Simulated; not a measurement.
System: EuCoGe3, space group I4mm.

```yaml
crystal:
  lattice:
    - [-2.14432, 2.14432, 4.92927]
    - [2.14432, -2.14432, 4.92927]
    - [2.14432, 2.14432, -4.92927]
  atoms:
    - { symbol: Eu, position: [0.99713, 0.99713, 0.00000] }
    - { symbol: Co, position: [0.65732, 0.65732, 0.00000] }
    - { symbol: Ge, position: [0.42741, 0.42741, 0.00000] }
    - { symbol: Ge, position: [0.75062, 0.25062, 0.50000] }
    - { symbol: Ge, position: [0.25062, 0.75062, 0.50000] }
```

Level of theory: PBEsol with U = 6 eV on Eu f; plane-wave spin-polarised DFT, collinear, default PAW files, self-consistent single point. Settings: cutoff 420 eV, 14×14×14 k-mesh, Fermi-Dirac occupations, smearing width 0.1 eV, search for lower states off, initial order ferri +-, supercell matrix ([1, 0, 0], [0, 1, 0], [0, 0, 1]), start orbitals atoms, PAW set soft 2, starting moments 7 -2 0 0 0 μB. The run is spin-polarised. Functional: PBEsol with U = 6 eV on Eu f. The cell is a computed entry of a database, at its computed volume; whether it is the phase that this substance takes at low temperature was not checked, so the results belong to this structure alone. The program's own search for lower states was off in the run that this rests on. The 4f shell is half filled, so it carries no orbital moment to first order.

**Question.** Predict the site moment.

By Hund's rule a half-filled 4f shell holds seven parallel spins, so Eu carries about 7 μB. The site moments add up to 6.76 μB, near the cell's 6.93 μB; the rest lies between the atoms. Symmetry leaves 4 kinds of site among the 5 atoms, and equivalent atoms carry values of equal size. Of the site moment by atom, the largest in size is 6.85 μB, on Eu1.

Site moment by atom:

```csv
atom,site moment (μB)
Eu1,6.85
Co2,-0.07
Ge3,-0.01
Ge4,-0.01
Ge5,-0.01
```

Measured cost: 2.8 min on 4 threads of Arm Neoverse V1, shared host (SCF, PBEsol+U, spin-polarised, EuCoGe3, 5 atoms, k-mesh 14×14×14, cutoff 420 eV).

[Logs and program files are shortened in this print: banners, set-up blocks, solver, clock and traceback lines can be left out without a mark of their own.]

[Logs are printed without paths, hosts, clocks, repeated set-up lines and the standing remarks that a program may print on its own settings, such as how far it seeks lower states.]

[Hosts, paths, dates, database ids (printed as entryN), source tags and the programs' standing remarks are cut or masked in the printed files.]

[Where a cell is said to come from a database of computed structures, the database is the Materials Project.]
